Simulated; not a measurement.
# The substitutional impurity Zr_Ga in Ga2O3 (C2/m) at charge −1, part 2 of 2

Aim: the structure, spin and electronic states of Zr_Ga in Ga2O3 (C2/m) with charge −1. The model is a cell of 120 host atoms with 1 Ga taken out and 1 Zr put in.

Plane-wave PAW DFT, r2SCAN; relaxation and single points of a defect supercell at fixed charge in a uniform background.

So far: Starting point; Geometry, r2SCAN.

**2. Geometry, r2SCAN (continued)**

Level of this step: plane-wave PAW DFT, r2SCAN; relaxation of all atoms of a defect supercell at fixed charge in a uniform background; PAW set soft_1.

Step by step:

| step | energy less that of the first step (eV) | largest force component (eV/Å) |
| --- | --- | --- |
| 1 | 0.0000 | 5.4956 |
| 2 | -3.1977 | 1.2086 |
| 3 | -3.9501 | 1.1060 |
| 4 | -4.1744 | 0.3125 |
| 5 | -4.2075 | 0.0716 |
| 6 | -4.2131 | 0.0405 |
| 7 | -4.2160 | 0.0516 |
| 8 | -4.2168 | 0.0243 |
| 9 | -4.2169 | 0.0069 |

The atoms that moved most (Å, from the sites as typed, ahead of the random displacement, the mean shift of all atoms taken out):

| atom | dx | dy | dz | length |
| --- | --- | --- | --- | --- |
| O78 | 0.047 | -0.001 | 0.114 | 0.123 |
| O56 | 0.070 | 0.003 | -0.099 | 0.121 |
| O50 | -0.025 | -0.101 | 0.000 | 0.104 |
| Ga64 | -0.004 | -0.030 | 0.096 | 0.100 |
| Ga104 | -0.005 | 0.029 | 0.095 | 0.100 |
| O90 | -0.019 | 0.097 | 0.000 | 0.099 |
| O59 | 0.097 | 0.001 | -0.008 | 0.097 |
| Ga88 | 0.045 | 0.071 | 0.020 | 0.086 |

The largest force component ends at 0.0069 eV/Å, within the tolerance of 0.02 eV/Å. The energy fell by 4.22 eV, counted from the randomly displaced start.

Neighbours of Zr48 at the end:

| atom | distance (Å) |
| --- | --- |
| O78 | 1.937 |
| O50 | 1.945 |
| O90 | 1.946 |
| O56 | 1.980 |
| Ga8 | 3.105 |
| Ga88 | 3.115 |
| O60 | 3.189 |
| O100 | 3.196 |
| O59 | 3.222 |

**3. Single point on the relaxed structure**

Defect states can disperse in a cell of this size, so the energy is taken again at a 2×2×2 shifted mesh, on the relaxed structure. This run also reports how far each state near the gap is spread.

The sampling is now a 2×2×2 shifted mesh.

Contents of qm1.point/input.yaml:

```yaml
crystal:
  checkpoint: "../qm1.relax.run"
  host: checkpoint
total_charge: -1
basis:
  ecutwfc: 500
  xc_grid: 2
hamiltonian:
  xc: r2scan
  pseudopotentials: { kind: paw, paw: { folder: soft_1 } }
kpoints:
  mp_grid: { grid: [2, 2, 2], shift: [0.5, 0.5, 0.5] }
scf:
  occupations: { method: fermi_dirac, width: 0.01 }
  max_iter: 100
output:
  forces: true
  eigenvalues: true
  charged_corrections:
    epsilon: [4.07, 4.18, 4.18]
    static_epsilon: [[11.02, 0.0, -0.83], [0.0, 10.83, 0.0], [-0.83, 0.0, 13.62]]
    defect_position: [0.590524, 0.5, 0.397404]
  eigenstates: { localisation: true }
  populations: true
  band_densities: [{ bands: [v1, v1] }, { bands: [c1, c1] }]
  write_density: true
  write_potential: true
  volumetric_format: npy
checkpoint:
  read: "../qm1.relax.run"
  write: "../qm1.point.run"
  compress: false
  write_wavefunctions: false
  write_every: 100000
```

Command:

```bash
$ dft run input.yaml --threads 32 --pin off --max-ram 56524MiB --backend cuda --events-out ev --progress --plain --runs-dir out --max-vram 78GiB
```

Numbers of over 12 decimals in the logs are rounded to 6 here.

What it wrote:

```text
crystal.checkpoint: the structure is that of <dir>, a `relax` run, at its step 9: its result, under r2scan at a charge of -1 e; 120 atoms read, 0 with a starting moment; crystal.structure_sha256 for t [...]
[...]
Crystal: 120 atoms, lattice volume = 1260.180 Å³
Basis set: ecut = 500 eV, 32007 PW (Γ), exchange–correlation on 180×144×180 points (8 copies of the dense FFT grid, shifted against one another)
Bands: 648, of which v1, the nominal top of the filled ones, is band 528 counted from 1 (527 counted from 0)
[...]
SCF iter   2: F=—  HF=-223329.047427 eV  |F-HF|=—  |Δ(HF+E_count)|=   1.83e-5  Δρ=2.78e-4  dr2=2.75e-4  dr2_τ=1.87e-5  ethr=8.46e-8  ⟨swp⟩=1.0  Hψ=2592  notcnv=0
[...]
SCF iter   4: F=—  HF=-223329.051905 eV  |F-HF|=—  |Δ(HF+E_count)|=   4.48e-3  Δρ=1.14e-5  dr2=1.57e-6  dr2_τ=8.18e-8  ethr=9.54e-10  ⟨swp⟩=2.0  Hψ=4566  notcnv=0
SCF iter   5: F=—  HF=-223329.051906 eV  |F-HF|=—  |Δ(HF+E_count)|=   5.14e-7  Δρ=3.72e-6  dr2=1.44e-7  dr2_τ=9.61e-9  ethr=1.49e-10  ⟨swp⟩=2.0  Hψ=4704  notcnv=0
[...]
SCF 1 converged in 6 iterations: F = -223329.051905 eV  dr2 = 1.18e-8
[...]
SCF converged after 6 iterations
[...]
--- Löwdin populations: 120 sites ---
[...]
spilling = 0.002719 (of n_electrons = 1056.000000)
--- Band densities, each state counted as filled ---
[...]
```

It took 7.2 s on 1 × NVIDIA GB200 with 32 threads of Arm Neoverse V2, shared host; peak memory 4 GiB.

Reading the cycles: dr2 is the Hartree energy of the density residual (eV), the measure of convergence; HF is the Harris–Foulkes estimate of the energy, which meets the free energy F at convergence.

Under r2SCAN at a 2×2×2 shifted mesh the largest force component on this structure is 0.06 eV/Å.

States next to the filling edge at the first k-point, on the run's own zero (eigenstates.tsv). The participation number counts the atoms that a state is spread over, of 120; bands count from 0.

| spin | band | energy (eV) | occupation | participation | largest share on | share |
| --- | --- | --- | --- | --- | --- | --- |
| both | 522 | 7.650 | 2.00 | 42.8 | O79 | 0.05 |
| both | 523 | 7.670 | 2.00 | 15.7 | O11 | 0.13 |
| both | 524 | 7.704 | 2.00 | 25.4 | O69 | 0.09 |
| both | 525 | 7.723 | 2.00 | 23.2 | O12 | 0.09 |
| both | 526 | 7.763 | 2.00 | 47.8 | O37 | 0.04 |
| both | 527 | 11.722 | 2.00 | 116.8 | Ga8 | 0.01 |
| both | 528 | 12.521 | 0.00 | 116.3 | Ga88 | 0.01 |
| both | 529 | 12.678 | 0.00 | 116.7 | Ga88 | 0.01 |
| both | 530 | 12.916 | 0.00 | 2.6 | Zr48 | 0.61 |
| both | 531 | 13.336 | 0.00 | 23.0 | Zr48 | 0.19 |
| both | 532 | 13.401 | 0.00 | 5.9 | Zr48 | 0.40 |

Under r2SCAN at the first k-point of a 2×2×2 shifted mesh, the highest filled state is spread over 117 of 120 atoms, and the lowest empty one, 0.80 eV above it, is spread over 116 of 120 atoms.

From the caveats of place-levels on the r2SCAN run of this state at a 2×2×2 shifted mesh, each cut to its opening words:

- charge −1: it parts from the run at its places by a charge that spreads by about 5.7 Å along one vector (2.1 Å or more is wide), by its potential at epsilon [4.07, 4.18, [...]
- charge −1: a band-filling correction moves a carrier to the host's band edge, which changes its energy by -1.520 eV
- charge −1: its alignment with the host at atomic sites is doubtful: the mean over the far sites moves by -0.0732 eV from their farther parts to their nearer, more than [...]

**4. Summary of results**

```yaml
charge: −1
total_moment: none, the run has no spin polarisation
energy_gained_in_the_first_finished_relaxation_of_this_state_as_set_up: 4.22 eV, from the randomly displaced start
largest_displacement_from_the_ideal_sites: 0.12 Å
neighbours_of_zr48: O 1.94, O 1.94, O 1.95, O 1.98, Ga 3.10, Ga 3.11 Å
move_of_zr48_off_its_site: 0.03 Å
highest_filled_state_at_the_first_k_point: spread over 117 of 120 atoms
lowest_empty_state_at_the_first_k_point: 0.80 eV above it, spread over 116 of 120 atoms
```

**Reading.** At charge −1 the cell relaxes by 4.22 eV from its start (a figure that depends in part on that start) in its first finished relaxation; after the last one (r2SCAN) atoms stand up to 0.12 Å from the ideal sites; at the first k-point the highest filled state is spread over 117 of 120 atoms and the lowest empty one lies 0.80 eV above it. place-levels (r2SCAN) holds charge −1 at 0 μB (lowest) and 2 μB (0.92 eV over the lowest), and puts (0/−1) at 3.05 eV (with band filling) (no change of the lowest state) above the valence top, with a gap of 3.04 eV. The energy fell by 4.217 eV from the randomly displaced start; against the sites as typed, O78 ends farthest off, by 0.12 Å, once the mean shift is taken out. Against a neutral run at the same places, place-levels reads the difference in charge as wide (5.75 Å where it is widest against the cell, wide from 2.06 Å); the carrier so read can be that of either run. Under r2SCAN at a 2×2×2 shifted mesh, the place-levels run that reads this state adds a band-filling term of -1.52 eV, which it does where it finds carriers beyond a band edge of the host. Limits: r2SCAN makes the gap too small and tends to spread out bound carriers.

[Logs are printed without paths, hosts, clocks, repeated set-up lines and the standing remarks that a program may print on its own settings, such as how far it seeks lower states.]

[Hosts, paths, dates, database ids (printed as entryN), source tags and the programs' standing remarks are cut or masked in the printed files.]

[A defect's name tells the site on which it was built; relaxed atoms can leave that site.]

[For some hosts the program warned that the k-mesh of the response run may be too coarse for force constants and the static dielectric constant; such warnings are not shown here.]
